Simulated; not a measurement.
# TlGaSe2 (I4/mcm): a band-gap study from PBE to G0W0 at the band limit, part 2 of 2

Wanted: the gap of TlGaSe2 (I4/mcm) by functionals, hybrids and G0W0, carried to the basis limit, with what remains uncertain.

Density functionals, hybrids, G0W0, plane waves, PAW. Known limits of the many-body steps: not at the basis limit; no spin-orbit coupling.

So far. Step 11 (G0W0, 4×4×4 mesh, 956 empty bands, screening to 160 eV): Against the run with 4×4×4 mesh, 338 empty bands, screening to 80 eV, the gap moves by +0.14 eV.

In doubt: masses and optical values from hybrid runs of this build are listed as unsure (step 12), which bears on the screening that GW takes from such a start.

**12. G0W0@HSE06, 4×4×4 mesh, 956 empty bands, screening to 160 eV**

The same correction from a different start measures what one shot leaves open.

This step: G0W0 on HSE06, plane waves, PAW.

Input file input.yaml:

```yaml
crystal:
  lattice:
    - [-4.0265, 4.0265, 3.2085]
    - [4.0265, -4.0265, 3.2085]
    - [4.0265, 4.0265, -3.2085]
  atoms:
    - { symbol: Tl, position: [0.25, 0.25, 0.0] }
    - { symbol: Tl, position: [0.75, 0.75, 0.0] }
    - { symbol: Ga, position: [0.75, 0.25, 0.5] }
    - { symbol: Ga, position: [0.25, 0.75, 0.5] }
    - { symbol: Se, position: [0.657, 0.157, 0.814] }
    - { symbol: Se, position: [0.157, 0.343, 0.5] }
    - { symbol: Se, position: [0.343, 0.843, 0.186] }
    - { symbol: Se, position: [0.843, 0.657, 0.5] }
kpoints:
  mp_grid: { grid: [4, 4, 4] }
hamiltonian:
  xc: hse06
scf:
  occupations: { method: fixed }
gw:
  n_empty_bands: 956
  ecut_chi: 160.0
  qp_bands: [v2, c2]
  qp_kpoints: band_edges
  screening: { model: contour_deformation }
```

Started as:

```
> dft run input.yaml --threads 3 --pin off --max-ram 64512MiB --backend cuda --events-out ev --progress --plain --runs-dir out --devices 1 --max-vram 24GiB  # rebuilt from the run's record
```

Wall time 3.3 min (1 × NVIDIA H100 80GB HBM3 (shared by 3 runs) with 3 threads of AMD EPYC 7R13 (Zen 3), shared host); peak memory 5.1 GiB.

This step gave:

- bands summed: 1014
- RPA ε∞ on this mesh (eigenvalues): 6.567, 6.567, 7.298
- plane waves in the screening matrix: 987
- G0W0 gap on the mesh: 1.440 eV
- k of the valence top: -0.5, -0.5, -0.5
- k of the conduction bottom: -0.5, -0.5, -0.5
- starting gap on the mesh: 0.9857 eV
- least direct G0W0 gap on the computed points: 1.440 eV

Against the run with 4×4×4 mesh, 956 empty bands, screening to 160 eV on PBE, the gap moves by +0.28 eV, while the start moved by +0.52 eV.

**13. G0W0@PBE, 4×4×4 mesh, 956 empty bands, screening to 160 eV, plasmon pole**

A plasmon pole stands in for the full frequency dependence of the screening; this run shows what that costs in accuracy.

This step: G0W0 on PBE, plane waves, PAW.

input.yaml: that of step 12 with these lines changed.

```diff
@@ -17,3 +17,3 @@
 hamiltonian:
-  xc: hse06
+  xc: pbe
 scf:
@@ -25,2 +25,2 @@
   qp_kpoints: band_edges
-  screening: { model: contour_deformation }
+  screening: { model: godby_needs }
```

It took 85 s on 1 × NVIDIA H100 80GB HBM3 (shared by 3 runs) with 3 threads; peak memory 7.9 GiB; 3.1 min of CPU time.

Numbers from this step:

```
bands summed                                 : 1014
plasmon-pole fit frequency                   : 27.73 eV
RPA ε∞ on this mesh (eigenvalues)            : 8.738, 8.738, 9.285
plane waves in the screening matrix          : 987
G0W0 gap on the mesh                         : 1.118 eV
k of the valence top                         : -0.5, -0.5, -0.5
k of the conduction bottom                   : -0.5, -0.5, -0.5
starting gap on the mesh                     : 0.4638 eV
least direct G0W0 gap on the computed points : 1.118 eV
```

Against the run with 4×4×4 mesh, 956 empty bands, screening to 160 eV, the gap moves by −0.05 eV.

**14. G0W0@r2SCAN, 4×4×4 mesh, 956 empty bands, screening to 160 eV**

This step: G0W0 on r2SCAN, plane waves, PAW.

input.yaml: that of step 13 with these lines changed.

```diff
@@ -17,3 +17,3 @@
 hamiltonian:
-  xc: pbe
+  xc: r2scan
 scf:
@@ -25,2 +25,2 @@
   qp_kpoints: band_edges
-  screening: { model: godby_needs }
+  screening: { model: contour_deformation }
```

Wall time 75 s (1 × NVIDIA H100 80GB HBM3 (shared by 3 runs) with 3 threads); peak memory 5 GiB; 2.3 min of CPU time.

Numbers from this step:

- bands summed: 1014
- RPA ε∞ on this mesh (eigenvalues): 7.176, 7.176, 7.931
- plane waves in the screening matrix: 987
- G0W0 gap on the mesh: 1.346 eV
- k of the valence top: -0.5, -0.5, -0.5
- k of the conduction bottom: -0.5, -0.5, -0.5
- starting gap on the mesh: 0.8138 eV
- least direct G0W0 gap on the computed points: 1.346 eV

Against the run with 4×4×4 mesh, 956 empty bands, screening to 160 eV on HSE06, the gap moves by −0.09 eV, while the start moved by −0.17 eV.

**15. The ladder**

Times are wall times on 1 × NVIDIA H100 80GB HBM3 (shared by 3 runs) with 3 threads of AMD EPYC 7R13 (Zen 3), shared host, good to a factor of about two. G0W0 rows are gaps on the mesh, lowered by the amount that the mesh misses the start's edges, a rough step that assumes the same correction there.

```
                                   level  gap (eV)  least direct gap (eV)     time
                                     PBE      0.47                   0.47     10 s
                                     LDA      0.33                   0.33     17 s
                                 PBE+SOC      0.28                   0.28      7 s
                                  r2SCAN      0.81                   0.81    5.1 s
                                   HSE06      0.98                   0.99     71 s
                                    PBE0      1.59                   1.60     68 s
                                DDH-PBE0      0.93                   0.94     89 s
              G0W0@PBE (338 empty bands)      1.02                      -     29 s
              G0W0@PBE (956 empty bands)      1.16                      -     70 s
            G0W0@HSE06 (956 empty bands)      1.44                      -  3.3 min
G0W0@PBE (956 empty bands, plasmon pole)      1.12                      -     85 s
           G0W0@r2SCAN (956 empty bands)      1.35                      -     75 s
```

**16. Adding up the best estimate**

```
                                                                   term      eV  running total (eV)
                                             G0W0 on the mesh, top rung   1.164               1.164
to the limit, by a line in one over the bands through the two top rungs  +0.090               1.254
```

Changes that are not added in, each against a run with equal bands and cutoff:

```
                                 change     eV
                            start HSE06  +0.28
plasmon pole in place of full frequency  −0.05
                           start r2SCAN  +0.18
```

**17. What came out**

* PBE gap: 0.47 eV, direct
* HSE06: 0.98 eV
* PBE0: 1.59 eV
* DDH-PBE0: 0.93 eV
* G0W0, top rung on the mesh: 1.16 eV
* best estimate, G0W0@PBE: 1.25 eV
* GW settings of the top rung: 4×4×4 mesh, 956 empty bands, screening to 160 eV
* known limits: one-shot GW, static lattice; one k mesh, untested; no spin-orbit coupling

**Reading.** The best estimate for G0W0@PBE is 1.25 eV, direct on the mesh, against 0.47 eV at the start. The limit rests on the two highest rungs, unchecked by another pair. Of the changes left open the largest, +0.28 eV, comes from starting at HSE06. Among the functionals HSE06 comes nearest: −0.27 eV from the estimate. DDH-PBE0 is about as near. That ranking leans on the start chosen for G0W0. The RPA ε∞ on the GW mesh averages 8.9 against 9.3 from perturbation theory, which takes a denser mesh of its own and holds the xc response as well. Spin-orbit coupling changes the PBE gap by −0.18 eV, but with so narrow a gap the bands may invert, so it is not added. All runs took 13 min, 60 % of it in G0W0. Where an edge is built on 6p states of lead, bismuth or thallium, scalar-relativistic gaps usually stand too wide, by a few tenths to over one eV.

[Paths, hosts, dates, memory and timing lines, banners, echoed tables and standing remarks are left out of the program output.]

[Logs are printed without paths, hosts, clocks, repeated set-up lines and the standing remarks that a program may print on its own settings, such as how far it seeks lower states.]

[Runs of the session that timed out or met a known fault of the program may be left out.]

[Cells called generated may have been cut or substituted from an entry of the Crystallography Open Database or the Materials Project.]

[Hosts, paths, dates, database ids (printed as entryN), source tags and the programs' standing remarks are cut or masked in the printed files.]
